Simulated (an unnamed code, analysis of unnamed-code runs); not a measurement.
# BaCd2P2 (P-3m1), nudged elastic band: V_Cd hop (3.2 Å) (q = −2), part 3 of 3

Aim: the barrier of one jump in BaCd2P2 (P-3m1) at charge −2: V_Cd hop (3.2 Å). The model is a cell of 40 host atoms with 1 Cd taken out; Cd is the atom that moves.

unnamed code; plane-wave PAW DFT, PBEsol; nudged elastic band between two relaxed defect structures at fixed charge in a uniform background.

So far: The starting structure; Relaxation of the start point, charge −2; Relaxation of the end point, charge −2.

## Step 4: Nudged elastic band, charge −2

3 movable images are laid between the ends on a pair-potential path, which keeps atoms from colliding in the first guess. Each image feels the true force across the path and a spring force along it. The highest image is set to climb to the top of the path.

This step: plane-wave PAW DFT, PBEsol; nudged elastic band between two relaxed defect structures at fixed charge in a uniform background.

File qm2.neb/input.yaml:

```yaml
crystal:
  lattice:
    - [8.73635088, 6.0e-08, 0.0]
    - [-4.36817549, 7.56590177, 0.0]
    - [0.0, 0.0, 14.93468606]
  atoms:
    - { symbol: Ba, position: [0.00040078, 0.00160752, -0.00614991] }
    - { symbol: Cd, position: [0.33363581, 0.16616806, 0.18395268] }
    - { symbol: Cd, position: [0.16674988, 0.33340414, 0.31931095] }
    - { symbol: P, position: [0.33635708, 0.16573319, 0.36705013] }
    - { symbol: P, position: [0.16466625, 0.33407099, 0.13485916] }
    - { symbol: Ba, position: [-0.00027024, -4.18e-06, 0.50629254] }
    - { symbol: Cd, position: [0.32432682, 0.16351168, 0.68073045] }
    - { symbol: Cd, position: [0.17779746, 0.35606567, 0.80880396] }
    - { symbol: P, position: [0.33442934, 0.16414207, 0.86413456] }
    - { symbol: P, position: [0.17140875, 0.3429405, 0.63436828] }
    - { symbol: Ba, position: [-0.0005296, 0.50154405, -0.00260446] }
    - { symbol: Cd, position: [0.33377861, 0.66618711, 0.18246253] }
    - { symbol: Cd, position: [0.16732284, 0.83472418, 0.31938182] }
    - { symbol: P, position: [0.3363588, 0.66583926, 0.36538142] }
    - { symbol: P, position: [0.16472297, 0.83535845, 0.13492421] }
    - { symbol: Ba, position: [0.00784992, 0.50272624, 0.50860258] }
    - { symbol: Cd, position: [0.17756027, 0.82475643, 0.80899414] }
    - { symbol: P, position: [0.3354446, 0.66625298, 0.87588254] }
    - { symbol: P, position: [0.16408174, 0.83537578, 0.63416625] }
    - { symbol: Ba, position: [0.50032938, 0.0019032, -0.00252382] }
    - { symbol: Cd, position: [0.83371942, 0.16622756, 0.18394922] }
    - { symbol: Cd, position: [0.66764196, 0.33440759, 0.3204316] }
    - { symbol: P, position: [0.83540958, 0.16672967, 0.36742919] }
    - { symbol: P, position: [0.66503634, 0.33477746, 0.13526457] }
    - { symbol: Ba, position: [0.49745528, -0.00753285, 0.50868133] }
    - { symbol: Cd, position: [0.83991058, 0.15965536, 0.6799401] }
    - { symbol: Cd, position: [0.66836038, 0.33398495, 0.81660388] }
    - { symbol: P, position: [0.83803671, 0.16412489, 0.86351209] }
    - { symbol: P, position: [0.66538252, 0.33426753, 0.63702599] }
    - { symbol: Ba, position: [0.50066439, 0.50066485, -0.00305619] }
    - { symbol: Cd, position: [0.83375233, 0.66628572, 0.18393649] }
    - { symbol: Cd, position: [0.66868013, 0.83544804, 0.3193211] }
    - { symbol: P, position: [0.83624651, 0.66564159, 0.36701902] }
    - { symbol: P, position: [0.66588279, 0.83520182, 0.13482108] }
    - { symbol: Ba, position: [0.50030892, 0.49960359, 0.50619732] }
    - { symbol: Cd, position: [0.83588318, 0.67509414, 0.68080256] }
    - { symbol: Cd, position: [0.64606443, 0.82432856, 0.80906509] }
    - { symbol: P, position: [0.83779644, 0.66794331, 0.86408772] }
    - { symbol: P, position: [0.65616957, 0.82806165, 0.63454167] }
total_charge: -2
basis:
  ecutwfc: 420
  xc_grid: 2
hamiltonian:
  xc: pbesol
kpoints:
  mp_grid: { grid: [1, 1, 1], shift: [0.25, 0.25, 0.25] }
scf:
  occupations: { method: fixed }
  max_iter: 100
output:
  forces: true
neb:
  images: 3
  f_tol: 0.03
  climbing: true
  initial_path: idpp
  max_iterations: 45
  order_check: true
  optimiser: lbfgs
  final_atoms:
    - { symbol: Ba, position: [-0.00654579, -0.00177786, -0.00605208] }
    - { symbol: Cd, position: [0.33380652, 0.16669152, 0.18215523] }
[... 5 atom lines left out ...]
    - { symbol: Cd, position: [0.16139982, 0.34134494, 0.82263173] }
[... 1 atom line left out ...]
    - { symbol: P, position: [0.163242, 0.33671837, 0.63902337] }
[... 6 atom lines left out ...]
    - { symbol: Cd, position: [0.16568085, 0.8257263, 0.82187193] }
    - { symbol: P, position: [0.34565168, 0.6729859, 0.8680212] }
    - { symbol: P, position: [0.1636683, 0.83284428, 0.63843669] }
[... 5 atom lines left out ...]
    - { symbol: Ba, position: [0.50091615, 0.00037419, 0.50571427] }
    - { symbol: Cd, position: [0.82318027, 0.14461304, 0.69378501] }
[... 1 atom line left out ...]
    - { symbol: P, position: [0.82992113, 0.15784423, 0.86826858] }
[... 7 atom lines left out ...]
    - { symbol: Cd, position: [0.82371668, 0.67612682, 0.69365726] }
    - { symbol: Cd, position: [0.35531691, 0.67661477, 0.69345106] }
    - { symbol: P, position: [0.83738957, 0.66549454, 0.86848049] }
    - { symbol: P, position: [0.66591518, 0.83460336, 0.62664415] }
```

Command:

```
> dft run input.yaml --threads 4 --pin off --max-ram 7536MiB --backend cpu --events-out ev --progress --plain --runs-dir out
```

Numbers of over 12 decimals in the logs are rounded to 6 here.

What it wrote:

```text
[...]
Warning: neb: disabling space-group detection — the band's intermediate images generally break the endpoint symmetry, so the full k-mesh is solved, and no spatial operation symmetrises the density, except that a semilocal band can use its path's symmetry [...]
[...]
parallel-image band execution: 3 concurrent image workers
NEB image 0
Crystal: 39 atoms, lattice volume = 987.158 Å³
Basis set: ecut = 420 eV, 19339 PW (Γ), exchange–correlation on 120×120×200 points (8 copies of the dense FFT grid, shifted against one another)
Bands: 278, of which v1, the nominal top of the filled ones, is band 231 counted from 1 (230 counted from 0)
Symmetry: 1 space group operations
k-points: 1
[...]
SCF iter   1: F=—  HF=-181511.317802 eV  |F-HF|=—  |Δ(HF+E_count)|=         —  Δρ=2.35e-2  dr2=7.77e0  ethr=1.77e-3  ⟨swp⟩=7.0  Hψ=964  notcnv=0  defer=41
[...]
SCF iter  10: F=-181509.179427 eV  HF=-181509.179427 eV  |F-HF|=1.66e-8  |Δ(HF+E_count)|=   1.72e-9  Δρ=1.79e-6  dr2=2.86e-8  ethr=2.16e-11  ⟨swp⟩=6.0  Hψ=1208  notcnv=0
SCF 1 converged in 10 iterations: F = -181509.179427 eV  dr2 = 2.86e-8
[...]
NSCF: frozen V_eff on 1 k-points
NEB image 4
SCF iter   1: F=—  HF=-181511.317388 eV  |F-HF|=—  |Δ(HF+E_count)|=         —  Δρ=2.35e-2  dr2=7.77e0  ethr=1.77e-3  ⟨swp⟩=7.0  Hψ=964  notcnv=0  defer=41
[...]
SCF iter  10: F=-181509.179312 eV  HF=-181509.179312 eV  |F-HF|=5.94e-9  |Δ(HF+E_count)|=   5.83e-8  Δρ=1.48e-6  dr2=2.17e-8  ethr=2.16e-11  ⟨swp⟩=6.0  Hψ=1211  notcnv=0
SCF 2 converged in 10 iterations: F = -181509.179312 eV  dr2 = 2.17e-8
[...]
NEB end point (image 0): max|allowed force component| = 6.441e-3 eV/Å (the criterion of neb.relax_end_points is 1.000e-2)
NEB end point (image 4): max|allowed force component| = 1.162e-2 eV/Å (the criterion of neb.relax_end_points is 1.000e-2)
NEB image 1
SCF iter   1: F=—  HF=-181510.957651 eV  |F-HF|=—  |Δ(HF+E_count)|=         —  Δρ=2.35e-2  dr2=7.80e0  ethr=1.77e-3  ⟨swp⟩=7.0  Hψ=963  notcnv=0  defer=41
[...]
SCF iter  10: F=-181508.816927 eV  HF=-181508.816927 eV  |F-HF|=1.04e-8  |Δ(HF+E_count)|=   1.04e-7  Δρ=1.77e-6  dr2=3.14e-8  ethr=2.16e-11  ⟨swp⟩=6.0  Hψ=1209  notcnv=0
SCF 3 converged in 10 iterations: F = -181508.816927 eV  dr2 = 3.14e-8
NEB image 2
SCF iter   1: F=—  HF=-181510.691696 eV  |F-HF|=—  |Δ(HF+E_count)|=         —  Δρ=2.35e-2  dr2=7.81e0  ethr=1.77e-3  ⟨swp⟩=7.0  Hψ=963  notcnv=0  defer=41
[...]
SCF iter  10: F=-181508.550643 eV  HF=-181508.550643 eV  |F-HF|=4.19e-9  |Δ(HF+E_count)|=   1.62e-8  Δρ=9.35e-7  dr2=2.09e-8  ethr=2.16e-11  ⟨swp⟩=4.0  Hψ=1262  notcnv=0
SCF 4 converged in 10 iterations: F = -181508.550643 eV  dr2 = 2.09e-8
NEB image 3
SCF iter   1: F=—  HF=-181510.965898 eV  |F-HF|=—  |Δ(HF+E_count)|=         —  Δρ=2.35e-2  dr2=7.80e0  ethr=1.77e-3  ⟨swp⟩=7.0  Hψ=960  notcnv=0  defer=43
[...]
SCF iter  10: F=-181508.825059 eV  HF=-181508.825059 eV  |F-HF|=7.74e-9  |Δ(HF+E_count)|=   1.07e-7  Δρ=1.64e-6  dr2=2.78e-8  ethr=2.16e-11  ⟨swp⟩=6.0  Hψ=1208  notcnv=0
SCF 5 converged in 10 iterations: F = -181508.825059 eV  dr2 = 2.78e-8
NEB iter   1: max|band force component| = 8.387e-1 eV/Å  barrier→ = 0.6288 eV  barrier← = 0.6287 eV  Δτ_max = 0.0148 Å  (50 SCF iters)
NEB image 1
[...]
iter 1 solved again at ethr=9.31e-8 eV; its pass at ethr=3.10e-3 eV (dr2=4.30e-4 eV) is discarded
[...]
SCF iter   5: F=-181508.827730 eV  HF=-181508.827730 eV  |F-HF|=1.56e-8  |Δ(HF+E_count)|=   1.38e-7  Δρ=2.06e-6  dr2=6.80e-8  ethr=2.16e-11  ⟨swp⟩=4.0  Hψ=1447  notcnv=0
SCF 6 converged in 5 iterations: F = -181508.827730 eV  dr2 = 6.80e-8
NEB image 2
[...]
SCF iter   6: F=-181508.579816 eV  HF=-181508.579816 eV  |F-HF|=3.96e-9  |Δ(HF+E_count)|=   7.80e-9  Δρ=1.78e-6  dr2=3.46e-8  ethr=2.16e-11  ⟨swp⟩=5.0  Hψ=1206  notcnv=0
SCF 7 converged in 6 iterations: F = -181508.579816 eV  dr2 = 3.46e-8
NEB image 3
[...]
SCF iter   6: F=-181508.842476 eV  HF=-181508.842476 eV  |F-HF|=1.22e-9  |Δ(HF+E_count)|=   7.25e-9  Δρ=1.34e-6  dr2=2.01e-8  ethr=2.16e-11  ⟨swp⟩=5.0  Hψ=1198  notcnv=0
SCF 8 converged in 6 iterations: F = -181508.842476 eV  dr2 = 2.01e-8
NEB iter   2: max|band force component| = 4.772e-1 eV/Å  barrier→ = 0.5996 eV  barrier← = 0.5995 eV  CI = image 2  Δτ_max = 0.0082 Å  (17 SCF iters)
NEB image 1
[...]
SCF iter   5: F=-181508.835635 eV  HF=-181508.835635 eV  |F-HF|=8.41e-9  |Δ(HF+E_count)|=   8.99e-8  Δρ=1.75e-6  dr2=5.01e-8  ethr=2.16e-11  ⟨swp⟩=4.0  Hψ=1447  notcnv=0
SCF 9 converged in 5 iterations: F = -181508.835635 eV  dr2 = 5.01e-8
NEB image 2
[...]
SCF iter   6: F=-181508.594156 eV  HF=-181508.594156 eV  |F-HF|=4.95e-10  |Δ(HF+E_count)|=   9.34e-9  Δρ=1.18e-6  dr2=1.69e-8  ethr=2.16e-11  ⟨swp⟩=5.0  Hψ=1198  notcnv=0
SCF 10 converged in 6 iterations: F = -181508.594156 eV  dr2 = 1.69e-8
NEB image 3
[...]
SCF iter   5: F=-181508.853385 eV  HF=-181508.853385 eV  |F-HF|=2.11e-8  |Δ(HF+E_count)|=   1.53e-7  Δρ=2.22e-6  dr2=8.70e-8  ethr=2.16e-11  ⟨swp⟩=4.0  Hψ=1446  notcnv=0
SCF 11 converged in 5 iterations: F = -181508.853385 eV  dr2 = 8.70e-8
NEB iter   3: max|band force component| = 2.835e-1 eV/Å  barrier→ = 0.5853 eV  barrier← = 0.5852 eV  CI = image 2  Δτ_max = 0.0423 Å  (16 SCF iters)
[... from here on, the SCF cycles and remarks between the steps are left out ...]
NEB iter   4: max|band force component| = 2.014e-1 eV/Å  barrier→ = 0.5436 eV  barrier← = 0.5435 eV  CI = image 2  Δτ_max = 0.0261 Å  (22 SCF iters)
NEB iter   5: max|band force component| = 1.833e-1 eV/Å  barrier→ = 0.5371 eV  barrier← = 0.5370 eV  CI = image 2  Δτ_max = 0.0329 Å  (21 SCF iters)
NEB iter   6: max|band force component| = 1.232e-1 eV/Å  barrier→ = 0.5289 eV  barrier← = 0.5287 eV  CI = image 2  Δτ_max = 0.0180 Å  (21 SCF iters)
NEB iter   7: max|band force component| = 6.284e-2 eV/Å  barrier→ = 0.5230 eV  barrier← = 0.5229 eV  CI = image 2  Δτ_max = 0.0180 Å  (21 SCF iters)
NEB iter   8: max|band force component| = 5.330e-2 eV/Å  barrier→ = 0.5191 eV  barrier← = 0.5190 eV  CI = image 2  Δτ_max = 0.0206 Å  (20 SCF iters)
NEB iter   9: max|band force component| = 6.534e-2 eV/Å  barrier→ = 0.5164 eV  barrier← = 0.5162 eV  CI = image 2  Δτ_max = 0.0012 Å  (19 SCF iters)
NEB iter  10: max|band force component| = 4.793e-2 eV/Å  barrier→ = 0.5161 eV  barrier← = 0.5160 eV  CI = image 2  Δτ_max = 0.0074 Å  (10 SCF iters)
[...]
SCF iter   9: F=-181508.667459 eV  HF=-181508.667459 eV  |F-HF|=1.16e-10  |Δ(HF+E_count)|=  9.90e-10  Δρ=1.76e-7  dr2=4.49e-10  ethr=1.00e-12  ⟨swp⟩=5.0  Hψ=1206  notcnv=0
SCF 78 converged in 9 iterations: F = -181508.667459 eV  dr2 = 4.49e-10
NEB point 15 about image 2
SCF iter   1: F=—  HF=-181508.669573 eV  |F-HF|=—  |Δ(HF+E_count)|=         —  Δρ=7.33e-4  dr2=5.97e-3  ethr=2.00e-5  ⟨swp⟩=6.0  Hψ=588  notcnv=0  defer=45
[...]
SCF iter   9: F=-181508.667505 eV  HF=-181508.667505 eV  |F-HF|=8.73e-11  |Δ(HF+E_count)|=   1.02e-9  Δρ=1.75e-7  dr2=4.34e-10  ethr=1.00e-12  ⟨swp⟩=5.0  Hψ=1198  notcnv=0
SCF 79 converged in 9 iterations: F = -181508.667505 eV  dr2 = 4.34e-10
NEB point between images 0 and 1
[...]
SCF iter   9: F=-181509.093775 eV  HF=-181509.093775 eV  |F-HF|=3.17e-9  |Δ(HF+E_count)|=   8.38e-8  Δρ=1.02e-6  dr2=1.73e-8  ethr=2.16e-11  ⟨swp⟩=5.0  Hψ=1206  notcnv=0
SCF 80 converged in 9 iterations: F = -181509.093775 eV  dr2 = 1.73e-8
NEB point between images 1 and 2
[...]
SCF iter   9: F=-181508.740264 eV  HF=-181508.740264 eV  |F-HF|=1.16e-9  |Δ(HF+E_count)|=   7.25e-8  Δρ=9.33e-7  dr2=1.58e-8  ethr=2.16e-11  ⟨swp⟩=5.0  Hψ=1198  notcnv=0
SCF 81 converged in 9 iterations: F = -181508.740264 eV  dr2 = 1.58e-8
NEB point between images 2 and 3
[...]
SCF iter   9: F=-181508.740453 eV  HF=-181508.740453 eV  |F-HF|=2.12e-9  |Δ(HF+E_count)|=   5.83e-8  Δρ=1.07e-6  dr2=1.80e-8  ethr=2.16e-11  ⟨swp⟩=5.0  Hψ=1206  notcnv=0
SCF 82 converged in 9 iterations: F = -181508.740453 eV  dr2 = 1.80e-8
NEB point between images 3 and 4
[...]
SCF iter   9: F=-181509.094153 eV  HF=-181509.094153 eV  |F-HF|=2.50e-9  |Δ(HF+E_count)|=   8.32e-8  Δρ=1.04e-6  dr2=1.81e-8  ethr=2.16e-11  ⟨swp⟩=5.0  Hψ=1206  notcnv=0
SCF 83 converged in 9 iterations: F = -181509.094153 eV  dr2 = 1.81e-8
NEB point between images 1 and 2
[...]
SCF iter   8: F=-181508.825545 eV  HF=-181508.825545 eV  |F-HF|=1.03e-8  |Δ(HF+E_count)|=   1.96e-8  Δρ=1.60e-6  dr2=4.08e-8  ethr=2.16e-11  ⟨swp⟩=6.0  Hψ=1427  notcnv=0
SCF 84 converged in 8 iterations: F = -181508.825545 eV  dr2 = 4.08e-8
NEB point between images 1 and 2
[...]
SCF iter   9: F=-181508.685831 eV  HF=-181508.685831 eV  |F-HF|=6.69e-9  |Δ(HF+E_count)|=   1.26e-7  Δρ=1.30e-6  dr2=3.17e-8  ethr=2.16e-11  ⟨swp⟩=5.0  Hψ=1198  notcnv=0
SCF 85 converged in 9 iterations: F = -181508.685831 eV  dr2 = 3.17e-8
NEB point between images 2 and 3
[...]
SCF iter   8: F=-181508.685838 eV  HF=-181508.685838 eV  |F-HF|=3.03e-9  |Δ(HF+E_count)|=   2.33e-8  Δρ=1.73e-6  dr2=5.20e-8  ethr=2.16e-11  ⟨swp⟩=5.0  Hψ=1206  notcnv=0
SCF 86 converged in 8 iterations: F = -181508.685838 eV  dr2 = 5.20e-8
NEB point between images 2 and 3
[...]
SCF iter   9: F=-181508.825997 eV  HF=-181508.825997 eV  |F-HF|=3.43e-9  |Δ(HF+E_count)|=   2.31e-7  Δρ=1.73e-6  dr2=4.84e-8  ethr=2.16e-11  ⟨swp⟩=6.0  Hψ=1429  notcnv=0
SCF 87 converged in 9 iterations: F = -181508.825997 eV  dr2 = 4.84e-8
NEB iter  21: max|band force component| = 7.345e-3 eV/Å  barrier→ = 0.5116 eV  barrier← = 0.5115 eV  CI = image 2  Δτ_max = 0.0000 Å  (228 SCF iters)
SCF converged after 5 iterations
Free energy (F): -181508.667829 eV
[...]
Internal energy: -181508.667829 eV  (E = F + TS)
E sigma→0 (E₀):  -181508.667829 eV
Fermi energy:    9.127616 eV
[...]
--- Forces (eV/Å), atoms counted from 1 ---
  atom   1  Ba     0.00036092     0.00289602     0.00109834
  atom   2  Cd    -0.00049903     0.00103791    -0.00219000
  [... 5 atoms left out ...]
  atom   8  Cd     0.00009780    -0.00055532    -0.00039548
  [... 1 atom left out ...]
  atom  10  P      0.00139660     0.00096366     0.00191209
  [... 6 atoms left out ...]
  atom  17  Cd     0.00014441     0.00230321    -0.00225879
  atom  18  P     -0.00313648    -0.00162852     0.00210678
  [... 7 atoms left out ...]
  atom  26  Cd    -0.00123442     0.00056799     0.00148352
  [... 1 atom left out ...]
  atom  28  P     -0.00090687    -0.00079678    -0.00209984
  [... 7 atoms left out ...]
  atom  36  Cd     0.00108775    -0.00052628    -0.00015487
  atom  37  Cd    -0.00116211     0.00017829     0.00125872
  atom  38  P     -0.00089282     0.00032404    -0.00037178
  atom  39  P      0.00291864     0.00221119    -0.00383777
  max |Σ_I F_I| component: 2.62e-5 eV/Å
--- Band table (eV) ---
[...]
this run last wrote the band of iteration 21 to <dir>; this run last wrote the band within `neb.f_tol` of iteration 18 to <dir>
--- NEB band (5 images, 21 band iterations, 579 SCF iterations) ---
  forward barrier  = 0.511598 eV
  backward barrier = 0.511483 eV
  climbing image's point = a first-order saddle point (lowest curvatures found: -1.00 and 0.25 eV/Å²)
  energies are F+E_penalty+E_count in eV, relative to image 0
  image     s (Å)  Δ vs image 0  max|band force component| (eV/Å)
      0    0.0000      0.000000                                 —
      1    0.7665      0.252361                          5.022e-3
  *   2    1.5330      0.511598                          3.842e-3
      3    2.3013      0.251739                          7.345e-3
      4    3.0696      0.000115                                 —
  saddle-point geometry (image 2):
  cell:  # Å, volume = 987.1584 Å³
    - [8.73635088, 6.0e-8, 0.0]
    - [-4.36817549, 7.56590177, 0.0]
    - [0.0, 0.0, 14.93468606]
  atoms:
    - { symbol: Ba, position: [-0.009268, -0.003734, -0.007851] }
    - { symbol: Cd, position: [0.330217, 0.164434, 0.182430] }
    - { symbol: Cd, position: [0.168988, 0.335982, 0.318325] }
    - { symbol: P, position: [0.339548, 0.167919, 0.366045] }
    - { symbol: P, position: [0.162777, 0.332867, 0.134459] }
    - { symbol: Ba, position: [0.012997, 0.006975, 0.504929] }
    - { symbol: Cd, position: [0.331221, 0.167609, 0.683261] }
    - { symbol: Cd, position: [0.157942, 0.337874, 0.816246] }
    - { symbol: P, position: [0.331137, 0.162850, 0.865260] }
    - { symbol: P, position: [0.178617, 0.349132, 0.638425] }
    - { symbol: Ba, position: [-0.011619, 0.494041, -0.002334] }
    - { symbol: Cd, position: [0.330910, 0.664689, 0.182392] }
    - { symbol: Cd, position: [0.169246, 0.835181, 0.318367] }
    - { symbol: P, position: [0.338514, 0.667395, 0.366413] }
    - { symbol: P, position: [0.161912, 0.833439, 0.134785] }
    - { symbol: Ba, position: [0.010647, 0.504663, 0.510454] }
    - { symbol: Cd, position: [0.160159, 0.822904, 0.815565] }
    - { symbol: P, position: [0.315856, 0.655827, 0.880836] }
    - { symbol: P, position: [0.172565, 0.838307, 0.637247] }
    - { symbol: Ba, position: [0.498106, 0.000774, -0.002772] }
    - { symbol: Cd, position: [0.832450, 0.165024, 0.184242] }
    - { symbol: Cd, position: [0.671198, 0.336513, 0.320187] }
    - { symbol: P, position: [0.838667, 0.168127, 0.368124] }
    - { symbol: P, position: [0.661857, 0.333052, 0.136552] }
    - { symbol: Ba, position: [0.500849, -0.000563, 0.506194] }
    - { symbol: Cd, position: [0.843449, 0.163079, 0.686365] }
    - { symbol: Cd, position: [0.670166, 0.333390, 0.819338] }
    - { symbol: P, position: [0.822773, 0.151864, 0.864196] }
    - { symbol: P, position: [0.670238, 0.338128, 0.637338] }
    - { symbol: Ba, position: [0.500525, 0.501563, -0.003609] }
    - { symbol: Cd, position: [0.832122, 0.665768, 0.184260] }
    - { symbol: Cd, position: [0.670486, 0.836313, 0.320201] }
    - { symbol: P, position: [0.839454, 0.667522, 0.367834] }
    - { symbol: P, position: [0.662880, 0.833595, 0.136198] }
    - { symbol: Ba, position: [0.503285, 0.500233, 0.505385] }
    - { symbol: Cd, position: [0.841232, 0.678024, 0.687037] }
    - { symbol: Cd, position: [0.500763, 0.750317, 0.751320] }
    - { symbol: P, position: [0.828826, 0.662665, 0.865339] }
    - { symbol: P, position: [0.685552, 0.845154, 0.621779] }
```

The job ended after 6.4 min (4 threads of AMD EPYC 9R45, shared host; peak memory 4.5 GiB; 21 min of CPU time).

Reading the cycles: dr2 is the Hartree energy of the density residual (eV), the measure of convergence; HF is the Harris–Foulkes estimate of the energy, which meets the free energy F at convergence.

The path, image by image:

| image | path (Å) | energy (eV) | Cd37: x, y, z (Å) |
| --- | --- | --- | --- |
| 0 | 0.000 | 0.0000 | 2.043, 6.237, 12.083 |
| 1 | 0.766 | 0.2524 | 1.568, 6.019, 11.695 |
| 2 | 1.533 | 0.5116 | 1.097, 5.677, 11.221 |
| 3 | 2.301 | 0.2517 | 0.626, 5.332, 10.746 |
| 4 | 3.070 | 0.0001 | 0.149, 5.119, 10.356 |

Numbers from this step:

- free energy: -181508.6678 eV
- barrier forward: 0.5116 eV
- barrier backward: 0.5115 eV
- end less start: 1.15e-4 eV
- hop length: 2.797 Å

Track of the atom that was set to move:

| image | x (Å) | y (Å) | z (Å) | nearest neighbour | distance (Å) |
| --- | --- | --- | --- | --- | --- |
| 0 | 2.043 | 6.237 | 12.08 | P | 2.553 |
| 1 | 1.568 | 6.019 | 11.7 | P | 2.443 |
| 2 | 1.097 | 5.677 | 11.22 | P | 2.387 |
| 3 | 0.626 | 5.332 | 10.75 | P | 2.444 |
| 4 | 0.149 | 5.119 | 10.36 | P | 2.553 |

The band met its tolerance of 0.03 eV/Å after 21 iterations, with image 2 on top (the start counts as 0). Cd37, which moves farthest between the ends, has 4 P at 2.55 to 2.76 Å nearest at the start and 2 P at 2.39 Å at the top.

## Step 5: Summary of results

```
barrier forward                         : 0.51 eV
barrier backward                        : 0.51 eV
end less start                          : 0.00 eV
hop length                              : 2.80 Å
band iterations, as the log counts them : 21
```

The top of the band lies 0.51 eV above the start and 0.51 eV above the end, which are alike in energy and neighbours. With an assumed prefactor of 1e13 per second it gives one hop a second along this one path at about 200 K; whether such hops link up through the crystal wasn't checked. At the top Cd37 stands 2.39 Å from its nearest P, 0.17 Å closer than at the start. No image-charge correction is applied; it largely cancels along a path if the charge stays localised alike. Limits: one k-point off the zone centre stands for the whole zone; periodic copies of the defect are only 8.7 Å apart; spin–orbit coupling, which can matter with heavy atoms, is left out.

[Logs are printed without paths, hosts, clocks, repeated set-up lines and the standing remarks that a program may print on its own settings, such as how far it seeks lower states.]

[Hosts, paths, dates, database ids (printed as entryN), source tags and the programs' standing remarks are cut or masked in the printed files.]
